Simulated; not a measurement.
# Bi_Sr in SrO (Fm-3m), charge 0, part 2 of 2

How does the lattice of SrO (Fm-3m) respond to Bi_Sr at charge 0, and which states lie at the filling edge? The model is a cell of 54 host atoms with 1 Sr taken out and 1 Bi put in.

Plane-wave PAW DFT, r2SCAN; relaxation and single points of a defect supercell.

So far: Starting point; Geometry, r2SCAN.

### 3. Single point

Level of this step: plane-wave PAW DFT, r2SCAN; single point of a neutral defect supercell on the structure relaxed with r2SCAN; PAW set soft_1.

Defect states can disperse in a cell of this size, so the energy is taken again at a 2×2×2 shifted mesh, on the relaxed structure. This run also reports how far each state near the gap is spread, and the spin density at the nuclei.

The sampling is now a 2×2×2 shifted mesh.

q0_M1.point/input.yaml

```yaml
crystal:
  checkpoint: "../q0_M1.relax.run"
  host: checkpoint
basis:
  ecutwfc: 500
  xc_grid: 2
hamiltonian:
  xc: r2scan
  pseudopotentials: { kind: paw, paw: { folder: soft_1 } }
kpoints:
  mp_grid: { grid: [2, 2, 2], shift: [0.5, 0.5, 0.5] }
magnetization:
  spin_polarized: true
  initial_magnetization: 1
  spin_locking: { lock_magnetization: hard }
scf:
  occupations: { method: fermi_dirac, width: 0.01 }
  max_iter: 100
output:
  forces: true
  eigenvalues: true
  charged_corrections:
    epsilon: 3.86
    static_epsilon: 21.43
    defect_position: [0.5, 0.5, 0.5]
  eigenstates: { localisation: true }
  populations: true
  efg: {}
checkpoint:
  read: "../q0_M1.relax.run"
  write: "../q0_M1.point.run"
  compress: false
  write_wavefunctions: false
  write_every: 100000
```

On the command line:

```
> dft run input.yaml --threads 4 --pin off --max-ram 15073MiB --backend cpu --events-out ev --progress --plain --runs-dir out
```

Numbers of over 12 decimals in the logs are rounded to 6 here.

What it wrote:

```text
[...]
crystal.checkpoint: the structure is that of <dir>, a `relax` run, at its step 10: its result, under r2scan at a charge of 0 e; 54 atoms read, 0 with a starting moment; crystal.structure_sha256 for this input is
Sr, Bi: output.efg is read without spin–orbit coupling, which moves field gradients at and beside such atoms by some per cent and up to a factor of two; PAW files take it under magnetization.noncollinear and magnetization.spin_orbit
[...]
Crystal: 54 atoms, lattice volume = 927.516 Å³
Basis set: ecut = 500 eV, 23505 PW (Γ), exchange–correlation on 160×160×160 points (8 copies of the dense FFT grid, shifted against one another)
Bands: 273, of which v1, the nominal top of the filled ones, is band 219 counted from 1 (218 counted from 0)
Symmetry: 1 space group operations
[...]
k-points: 4 of 8 (time reversal used)
[...]
Stability of the state it starts from, as read at its close in the collinear treatment: not read, because the mixer in use, unlike msr1, does not test its closes by its own steps (another_mixer); its run was given moments
Starting moments: Σ|m| = 1 μB on 54 of 54 sites; this step starts from the density that it was given
[...]
SCF iter   1: F=—  HF=-120283.643489 eV  |F-HF|=—  |Δ(HF+E_count)|=         —  Δρ=2.62e-4 (↑2.50e-4 ↓2.62e-4)  dr2=2.48e-3  dr2_τ=3.30e-5  dr2_m=2.18e-5  M=1.000 μB ∫|m|=1.156 μB  β_m=1.20  ethr=2.22e-7  ⟨swp⟩=13.9  Hψ=23181  notcnv=0  defer=23
eigensolver tolerance schedule calibrated: the retry pair's looser diagonalisation under-reported the residual by θ = 0.61 (0.15/decade); [...]
[...]
SCF iter   2: F=—  HF=-120283.643069 eV  |F-HF|=—  |Δ(HF+E_count)|=   4.20e-4  Δρ=1.08e-4 (↑1.08e-4 ↓1.05e-4)  dr2=3.94e-4  dr2_τ=8.45e-6  dr2_m=9.80e-7  M=1.000 μB ∫|m|=1.155 μB  β_m=1.20  ethr=2.22e-7  ⟨swp⟩=2.9  Hψ=3832  notcnv=0  defer=17  κ⁻¹=1.0e0(r=1)
[...]
SCF iter   8: F=-120283.644708 eV  HF=-120283.644708 eV  |F-HF|=3.09e-9  |Δ(HF+E_count)|=   5.52e-8  Δρ=6.39e-7 (↑5.96e-7 ↓6.39e-7)  dr2=1.09e-8  dr2_τ=1.84e-10  dr2_m=3.42e-10  M=1.000 μB ∫|m|=1.156 μB  ethr=7.50e-12  ⟨swp⟩=4.6  Hψ=6437  notcnv=0
SCF 1 converged in 8 iterations: F = -120283.644708 eV  dr2 = 1.09e-8
[...]
this state was not tested for a lower state beside it, because the mixer in use, unlike msr1, does not test its closes by its own steps (another_mixer; see scf.mixing.algorithm and scf.lower_state_search)
SCF converged after 8 iterations
Magnetization: 1.0000 μB (219.0000 up, 218.0000 down)
Absolute magnetization: 1.1663 μB (∫|ρ↑−ρ↓|, with the PAW one-centre terms)
[...]
Per-site moments (μB) at R_I (Å): [(2.796298287178311e-5, 1.064192), (0.00490203, 1.023368), (3.0251940504870997e-5, 1.064060), [... 51 left out ...]
Free energy (F): -120283.644708 eV
[...]
Internal energy: -120283.644708 eV  (E = F + TS)
E sigma→0 (E₀):  -120283.644708 eV
Fermi energy:    10.840043 (↑ 10.989850, ↓ 9.670936) eV
[...]
--- Forces (eV/Å), atoms counted from 1 ---
  atom   1  Sr    -0.00305827    -0.00021839    -0.00127776
  atom   2  O     -0.00142593    -0.00366807     0.00156237
  [... 6 atoms left out ...]
  atom   9  Sr    -0.00026609     0.00204342     0.00398514
  [... 11 atoms left out ...]
  atom  21  Sr    -0.00304297    -0.00002867     0.00177780
  [... 3 atoms left out ...]
  atom  25  Sr     0.00059760     0.00377396     0.00272384
  [... 1 atom left out ...]
  atom  27  Bi    -0.00310454    -0.00357285     0.00388394
  [... 2 atoms left out ...]
  atom  30  O     -0.01379343    -0.00859080    -0.02200414
  [... 3 atoms left out ...]
  atom  34  O     -0.01060839    -0.02012414    -0.01350164
  [... 1 atom left out ...]
  atom  36  O     -0.00242659     0.01848985     0.02959738
  [... 9 atoms left out ...]
  atom  46  O     -0.01378178    -0.02123698    -0.02754978
  [... 1 atom left out ...]
  atom  48  O      0.01780920     0.01642473     0.01404391
  [... 3 atoms left out ...]
  atom  52  O      0.02170038     0.01902131     0.01803880
  [... 2 atoms left out ...]
  max |Σ_I F_I| component: 1.02e-2 eV/Å
--- PAW observables at the nuclei: V_zz in 10²¹ V/m², potentials from the cell's mean, atoms counted from 1 ---
  [... 16 lines on atoms farther from the defect left out ...]
  atom   9  Sr V_zz =    +1.677461   η = 0.2144   by run symmetry: allowed
            electrostatic potential = -5511.344473 V   contact ρ = 414135.969495 e/Å³   contact ρ_s (e/Å³): all electrons -0.011610, valence -0.011006
  [... 22 lines on atoms farther from the defect left out ...]
  atom  21  Sr V_zz =    +1.652373   η = 0.8475   by run symmetry: allowed
[...]
atom  25  Sr V_zz =    +1.667944   η = 0.8829   by run symmetry: allowed
[...]
atom  27  Bi V_zz =  -151.461438   η = 0.0004   by run symmetry: allowed
[...]
atom  30  O  V_zz =    +4.850290   η = 0.1159   by run symmetry: allowed
[...]
atom  34  O  V_zz =    +4.857200   η = 0.1153   by run symmetry: allowed
[...]
atom  36  O  V_zz =    -0.716993   η = 0.0088   by run symmetry: allowed
[...]
atom  46  O  V_zz =    -0.699993   η = 0.0100   by run symmetry: allowed
[...]
atom  48  O  V_zz =    +4.772649   η = 0.1144   by run symmetry: allowed
[...]
atom  52  O  V_zz =    +4.778618   η = 0.1143   by run symmetry: allowed
[...]
--- Band table (eV; the first three rows and the last of 8) ---
[...]
[... further k-points left out ...]
--- Löwdin populations: 54 sites ---
  site symbol       q [e]    m [muB]
     0     Sr      8.3325     0.0000
     1      O      7.3803     0.0042
  [... 6 atoms left out ...]
     8     Sr      8.3285    -0.0002
  [... 11 atoms left out ...]
    20     Sr      8.3308     0.0003
  [... 3 atoms left out ...]
    24     Sr      8.3307     0.0003
  [... 1 atom left out ...]
    26     Bi     14.3539     0.6603
  [... 2 atoms left out ...]
    29      O      7.2368     0.0085
  [... 3 atoms left out ...]
    33      O      7.2368     0.0085
  [... 1 atom left out ...]
    35      O      7.3181     0.1472
  [... 9 atoms left out ...]
    45      O      7.3178     0.1474
  [... 1 atom left out ...]
    47      O      7.2392     0.0081
  [... 3 atoms left out ...]
    51      O      7.2391     0.0082
  [... 2 atoms left out ...]
  spilling = 0.017349 (of n_electrons = 437.000000)
```

Run time: 5.2 min. Hardware: 4 threads of Intel Xeon Platinum 8259CL at 2.50GHz (Skylake/Cascade Lake), shared host; peak memory 6.5 GiB.

In the SCF lines HF is the Harris–Foulkes energy and dr2 the Hartree energy of the density residual, in eV; the loop may stop once dr2 is under the threshold and the program's other checks hold. Hψ counts applications of the Hamiltonian.

Under r2SCAN at a 2×2×2 shifted mesh the largest force component on this structure is 0.03 eV/Å.

States next to the filling edge at the first k-point, on the run's own zero (eigenstates.tsv). The participation number counts the atoms that a state is spread over, of 54; bands count from 0.

```tsv
spin	band	energy (eV)	occupation	participation	largest share on	share
down	212	7.456	1.00	25.9	O32	0.05
down	213	7.479	1.00	21.0	O36	0.07
down	214	7.483	1.00	25.9	O36	0.07
down	215	7.570	1.00	18.5	O36	0.11
down	216	7.583	1.00	15.3	O36	0.13
down	217	7.974	1.00	6.3	O36	0.26
down	218	11.360	0.00	4.8	Bi27	0.40
down	219	11.900	0.00	41.1	Bi27	0.08
down	220	11.982	0.00	48.8	Sr23	0.03
down	221	11.985	0.00	47.2	Sr9	0.03
down	222	12.114	0.00	13.2	Bi27	0.23
up	213	7.452	1.00	24.6	O36	0.08
up	214	7.460	1.00	21.2	O28	0.06
up	215	7.530	1.00	24.6	O36	0.06
up	216	7.553	1.00	19.8	O36	0.08
up	217	7.707	1.00	10.6	O36	0.15
up	218	10.318	1.00	4.3	Bi27	0.42
up	219	11.750	0.00	9.3	Bi27	0.28
up	220	11.845	0.00	6.8	Bi27	0.33
up	221	11.974	0.00	48.4	Sr9	0.03
up	222	11.988	0.00	44.8	Bi27	0.06
up	223	12.000	0.00	47.3	Bi27	0.04
```

Under r2SCAN at the first k-point of a 2×2×2 shifted mesh, the highest filled state is spin up, spread over 4 of 54 atoms, and the lowest empty one, 1.04 eV above it, is spin down, spread over 5 of 54 atoms.

Löwdin populations of the atoms near the centre, and their excess over far atoms of the same element, which can also hold differences between inequivalent host sites (the log counts sites from 0):

```tsv
atom	distance from the centre (Å)	electrons	excess
Bi27	0.00	14.354	-
O34	2.51	7.237	-0.139
O30	2.51	7.237	-0.139
O52	2.53	7.239	-0.137
O48	2.53	7.239	-0.136
O46	2.91	7.318	-0.058
O36	2.92	7.318	-0.058
Sr21	3.63	8.331	0.000
```

The largest moments in the atoms' spheres: Bi27 0.18, O46 0.16, O36 0.16, O30 0.01, O34 0.01, O52 0.01 μB.

Isotropic hyperfine couplings from the contact spin densities (Fermi contact term with core polarisation, no dipolar part), the largest:

```tsv
atom	isotope	distance from the centre (Å)	contact spin density (e/Å³)	A (MHz)
Bi27	209Bi	0.00	-18.9	-2050.2
O46	17O	2.91	0.910	-81.7
O36	17O	2.92	0.905	-81.3
Sr17	87Sr	5.26	0.428	-12.3
Sr37	87Sr	5.26	0.427	-12.3
O2	17O	7.73	0.0338	-3.0
O30	17O	2.51	0.0334	-3.0
O34	17O	2.51	0.0332	-3.0
O52	17O	2.53	0.0323	-2.9
O48	17O	2.53	0.0322	-2.9
```

From the caveats of place-levels on the r2SCAN run of this state at a 2×2×2 shifted mesh, each cut to its opening words:

- charge 0 (1 μB): its alignment with the host at atomic sites is doubtful: the cell is too small to show whether the defect's potential has decayed: take a larger one
- charge 0 (1 μB): flagged: stability check not made

### 4. Summary of results

| Item | Value |
| --- | --- |
| charge | 0 |
| total moment | 1.00 μB, locked in the input |
| energy gained in the first finished relaxation of this state as set up | 1.02 eV, from the randomly displaced start |
| largest displacement from the ideal sites | 0.34 Å |
| neighbours of Bi27 | O 2.51, O 2.51, O 2.52, O 2.52, O 2.91, O 2.92 Å |
| move of Bi27 off its site | 0.00 Å |
| highest filled state at the first k-point | spin up, spread over 4 of 54 atoms |
| lowest empty state at the first k-point | 1.04 eV above it, spin down, spread over 5 of 54 atoms |
| largest contact hyperfine coupling | -2050 MHz (209Bi, Bi27) |

What this shows: At charge 0 the cell relaxes by 1.02 eV from its start (a figure that depends in part on that start) in its first finished relaxation; after the last one (r2SCAN) atoms stand up to 0.34 Å from the ideal sites; at the first k-point the highest filled state is spread over 4 of 54 atoms and the lowest empty one lies 1.04 eV above it. place-levels (r2SCAN) holds charge 0 at 1 μB, and puts (+1/0) at 3.40 eV (no change of the lowest state) and (0/−1) at 3.35 eV (no change of the lowest state) above the valence top, with a gap of 3.80 eV. The energy fell by 1.019 eV from the randomly displaced start; against the sites as typed, O36 ends farthest off, by 0.34 Å, once the mean shift is taken out. What this leaves open: r2SCAN makes the gap too small and tends to spread out bound carriers; spin–orbit coupling, which can matter with heavy atoms, is left out.

[Logs are printed without paths, hosts, clocks, repeated set-up lines and the standing remarks that a program may print on its own settings, such as how far it seeks lower states.]

[Hosts, paths, dates, database ids (printed as entryN), source tags and the programs' standing remarks are cut or masked in the printed files.]

[A defect's name tells the site on which it was built; relaxed atoms can leave that site.]

[For some hosts the program warned that the k-mesh of the response run may be too coarse for force constants and the static dielectric constant; such warnings are not shown here.]
